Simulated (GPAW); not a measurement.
Two runs on WO3 (P6/mmm).

The structure is hexagonal, space group P6/mmm (No. 191). The conventional cell has a = 7.298 Å, b = 7.298 Å, c = 3.899 Å, α = 90.00°, β = 90.00°, γ = 120.00°. Nearest to W lie 6 O at 1.89 to 1.95 Å. Nearest to O lie 2 W at 1.95 Å. O has 2 W at 1.89 Å nearest. Farther neighbours and most contacts between anions are not listed.

```xyz
12
Lattice="7.2980 0.0000 0.0000 -3.6490 6.3203 0.0000 0.0000 0.0000 3.8990" Properties=species:S:1:pos:R:3 pbc="T T T"
W     3.6490    0.0000    0.0000
W     1.8245    3.1601    0.0000
W    -1.8245    3.1601    0.0000
O     3.6490    0.0000    1.9495
O     1.8245    3.1601    1.9495
O    -1.8245    3.1601    1.9495
O     0.0000    2.6798    0.0000
O     4.9772    1.3399    0.0000
O     1.3282    4.9804    0.0000
O     3.6490    3.6405    0.0000
O    -1.3282    4.9804    0.0000
O     2.3208    1.3399    0.0000
```

The cell and positions come from the Crystallography Open Database and are kept as given unless a step says otherwise. Spin-orbit coupling is left out unless a run names it.

The first (GPAW, one-shot HSE06 on LDA, PAW, 3×3×4 mesh, static) moved the gap on the mesh from 0.48 eV to 2.48 eV.

Question: What gap does the second give (GPAW, one-shot PBE0 on LDA, PAW, 3×3×4 mesh, static)?

3.09 eV, that is +0.60 eV from the first. A hybrid holds a fixed share of exchange, and no screening is computed.

The 3×3×4 mesh is coarse for this cell, which bears on the long-range parts of exchange and screening.

Measured cost of this study's runs, whether or not they are used above (GPAW, WO3, 12 atoms, cutoff 600 eV), all on 8 MPI ranks of Arm Neoverse V2, shared host:

| run | level | k-mesh | wall time |
| --- | --- | --- | --- |
| SCF | LDA | 3×3×6 | 21 s |
| hybrid levels | HSE06 on LDA | 3×3×4 | 6.3 s |
| hybrid levels | PBE0 on LDA | 3×3×4 | 7.1 s |

Each time is that of one step. Some steps read the files of earlier runs, which need not all be listed here.

[Paths, hosts, dates, memory and timing lines, banners, echoed tables and standing remarks are left out of the program output.]

[Logs are printed without paths, hosts, clocks, repeated set-up lines and the standing remarks that a program may print on its own settings, such as how far it seeks lower states.]

[Runs of the session that timed out or met a known fault of the program may be left out.]

[Hosts, paths, dates, database ids (printed as entryN), source tags and the programs' standing remarks are cut or masked in the printed files.]
